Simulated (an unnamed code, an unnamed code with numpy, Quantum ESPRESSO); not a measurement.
# Quantum ESPRESSO and the unnamed code on the carriers of LiHF2, part 2 of 2

Aim: do two plane-wave programs agree on the gap, masses and deformation potentials of LiHF2?

Quantum ESPRESSO 7.5 and the unnamed code; DFT LDA, scalar-relativistic, plane waves, GBRV ultrasoft pseudopotentials (the session's first sound run).

So far, gap on the ground-state mesh (eV): step 2 (ground state, Quantum ESPRESSO) 8.20; step 9 (bands over the whole zone, the unnamed code, LDA) 8.25.

## 10. Effective masses, the unnamed code (continued)

Cartesian directions of the cell. Directional masses, by row:

```tsv
band	point	branch from the edge	offset from the edge (eV)	m along 100 (m_e)	m along 010 (m_e)	m along 001 (m_e)	m along 110 (m_e)	m along 101 (m_e)	m along 011 (m_e)	m along 111 (m_e)
conduction	Γ	1	0	0.754	0.754	0.814	0.754	0.78	0.781	0.77
valence	(0.38,0.44,0.44)	1	0	4.74	2.34	5.26	7.64	9.43	3.94	18.6
valence	(0.38,0.44,0.44)	2	0.0886	2.31	4.3	5.44	1.98	2.24	3.46	1.84
valence	T	1	0	12	12	5.65	12	14.7	4.14	-
valence	T	2	0	1.71	1.71	5.65	1.71	2.26	3.71	1.79
```

The refined gap is 8.247 eV, 4 meV under the value on the ground-state mesh, which misses an extremum.

## 11. Transport from the interpolated bands, the unnamed code

This step: DFT LDA, scalar-relativistic, plane waves, PAW (unnamed code with numpy post-processing).

Numbers from this step:

* hole density-of-states mass at 300 K: 12.9 m_e, all valleys
* electron density-of-states mass at 300 K: 0.767 m_e, all valleys; rough where light
* gap used: 8.247 eV

Mean of the diagonal. The Seebeck coefficient by n-type doping:

```tsv
n-type doping (cm^-3)	300 K (μV/K)	600 K (μV/K)	900 K (μV/K)
1.0e17	-655	-746	-801
1.0e18	-457	-548	-603
3.0e18	-364	-454	-508
1.0e19	-263	-351	-405
3.0e19	-177	-260	-313
1.0e20	-98.4	-167	-215
3.0e20	-51.9	-98.5	-137
1.0e21	-24.9	-49.5	-72.8
```

Mean of the diagonal. Table of Seebeck coefficient by p-type doping:

```tsv
p-type doping (cm^-3)	300 K (μV/K)	600 K (μV/K)	900 K (μV/K)
1.0e17	996	1080	1126
1.0e18	798	882	928
3.0e18	703	787	833
1.0e19	599	683	729
3.0e19	505	588	634
1.0e20	401	485	531
3.0e20	308	391	436
1.0e21	209	289	334
```

Settings: bands on 12×12×12 points, 1086 star functions (5 a point), sums on 81×81×81; no shift of the gap.

The thermal density-of-states mass of electrons, 0.77 mₑ, agrees with 0.77 mₑ from the curvature and the valley count.

## 12. Deformation potentials, the unnamed code

Numbers from this step:

- modulus for uniform scaling (Voigt): 69.5 GPa
- conduction volume potential: -2.104 eV, from the deepest semicore band
- valence volume potential: 2.824 eV, from the deepest semicore band
- longitudinal constants: 85.1, 85.1, 246.8 GPa, along x, y and z of the run's Cartesian frame, ions relaxed
- effective acoustic potentials: 2.22, 4.28 eV, electrons and holes, as the scattering model takes them: the volume part, with a shear part where a uniaxial potential or b and d were obtained; below cubic symmetry the r.m.s. over the strain directions that were run, each counted once
- bulk modulus: 54.7 GPa
- volume deformation potential of the gap: -4.928 eV, dE_gap/dlnV
- pressure coefficient of the gap: 83.1 meV/GPa

Central differences at +-0.005; hydro per unit volume strain; mean over a degenerate set; potential at the nuclei: smooth potential under a Gaussian of 0.2 Å, mean over atoms; neither reference gives absolute potentials. Deformation, by row:

```tsv
strain	band	point	kx (Å⁻¹)	ky (Å⁻¹)	kz (Å⁻¹)	dE/d(strain), from the electrostatic potential at the nuclei (eV)	the same from the deepest semicore band (eV)	lowest branch less the mean (eV)	highest branch less the mean (eV)
hydro	conduction	Γ	0	0	0	-	-2.104	-	-
hydro	valence	(0.38,0.44,0.44)	0.141	0.082	-0.61	-	2.824	-	-
xx	conduction	Γ	0	0	0	-	-3.134	-	-
xx	valence	(0.38,0.44,0.44)	0.141	0.082	-0.61	-	1.887	-	-
xx	valence	(0.38,0.44,0.44)	0	-0.163	-0.61	-	0.141	-	-
zz	conduction	Γ	0	0	0	-	-0.083	-	-
zz	valence	(0.38,0.44,0.44)	0.141	0.082	-0.61	-	5.849	-	-
```

One per cent more volume, by uniform scaling, moves the gap of 8.25 eV by -49 meV.

## 13. Zone-centre phonons and dielectric response, the unnamed code

Phonons follow from the second derivative of the energy, found here by linear response.

This step: DFT LDA, scalar-relativistic, plane waves, PAW (unnamed code).

Contents of input.yaml:

```yaml
crystal:
  lattice:
    - [1.4415446583, 0.8322761967, 4.339390717]
    - [-1.4415446583, 0.8322761967, 4.339390717]
    - [0.0, -1.6645523928, 4.3393907171]
  atoms:
    - { symbol: Li, position: [0.0, 0.0, 0.0] }
    - { symbol: H, position: [0.5, 0.5, 0.5] }
    - { symbol: F, position: [0.4126545193, 0.4126545193, 0.4126545193] }
    - { symbol: F, position: [0.5873454807, 0.5873454807, 0.5873454807] }
kpoints:
  mp_grid: { grid: [9, 9, 9] }
hamiltonian:
  xc: lda
scf:
  occupations: { method: fixed }
output:
  eigenvalues: true
phonons:
  method: dfpt
  dielectric: true
  rigid_motions: translations
```

Launch:

```
dft run input.yaml --threads 4 --pin off --max-ram 9216MiB --backend cpu --events-out ev --progress --plain --runs-dir out
```

It took 24 s on 4 threads of Arm Neoverse V1, shared host; peak memory 0.57 GiB; 93 s of CPU time.

Numbers from this step:

* VBM k: 0.4444, 0.4444, 0.3333
* CBM k: 0, 0, 0
* point group: -3m

ε∞:

```
1.90 0.00 0.00
0.00 1.90 0.00
0.00 0.00 2.18
```

ε₀ (ions relaxed, fixed cell):

```
 4.77  0.00  0.00
 0.00  4.77  0.00
 0.00  0.00 10.91
```

Born charge (rows field, columns displacement) (e), principal values of the symmetric part by kind of site:

```tsv
atom	atoms with these values	low	middle	high	mean
Li1	1	1.06	1.06	1.07	1.06
H2	1	0.40	0.40	2.00	0.93
F3	2	-1.53	-0.73	-0.73	-1.00
```

In full for H2:

```
0.40 0.00 0.00
0.00 0.40 0.00
0.00 0.00 2.00
```

The ions raise the dielectric constant from 1.99 to 6.81, as means over the axes. At Γ itself the modes leave out the LO-TO term; with it the longitudinal polar modes lie above their transverse partners.

## 14. What came out

```yaml
gap: 8.20 (Quantum ESPRESSO), 8.25 (unnamed code) eV
electron_conductivity_mass: 0.764 (Quantum ESPRESSO), 0.771 (unnamed code) mₑ
seebeck_n_type_1e19_cm_minus3_300_k: -263 (Quantum ESPRESSO), -263 (unnamed code) µV/K
seebeck_p_type_1e19_cm_minus3_300_k: 599 (Quantum ESPRESSO), 599 (unnamed code) µV/K
volume_deformation_potential_of_the_gap: -4.85 (Quantum ESPRESSO), -4.93 (unnamed code) eV
pressure_coefficient_of_the_gap: 79.5 (Quantum ESPRESSO), 83.1 (unnamed code) meV/GPa
bulk_modulus: 56.2 (Quantum ESPRESSO), 54.7 (unnamed code) GPa
eps_infinity: 1.99 (Quantum ESPRESSO), 1.99 (unnamed code)
static_dielectric_constant: 5.99 (Quantum ESPRESSO), 6.81 (unnamed code)
```

**Reading.** The gaps differ by 49 meV. Among the quantities of the table that exceed 0.2 in their units, and the masses, the largest relative difference is in the static dielectric constant (12 %), and the median over these 9 is 0.9 %. The programs use different potentials, which explains part of the differences. Potentials of a single edge depend on each program's reference level, so only differences of edges are ranked here. The runs shown took, of CPU time, 1.7 min in the unnamed code, on shared hosts. The structure was relaxed in Quantum ESPRESSO beforehand. The strained runs behind the potentials are not shown. Semilocal functionals usually give gaps that are too small, and light masses that are too light along with them. A valley off the symmetry points is so flat that its masses mean little at room temperature. Heavy hole masses rest on level differences of a few meV, which the changing plane-wave count disturbs at this cutoff; they can be off by a quarter. Below cubic symmetry pressure strains the axes unequally, so the pressure coefficient is built from the potentials along the axes and differs from −a/B.

[Launcher and loader lines and one remark on files are left out of these logs.]

[Logs are printed without paths, hosts, clocks, repeated set-up lines and the standing remarks that a program may print on its own settings, such as how far it seeks lower states.]

[Hosts, paths, dates, database ids (printed as entryN), source tags and the programs' standing remarks are cut or masked in the printed files.]
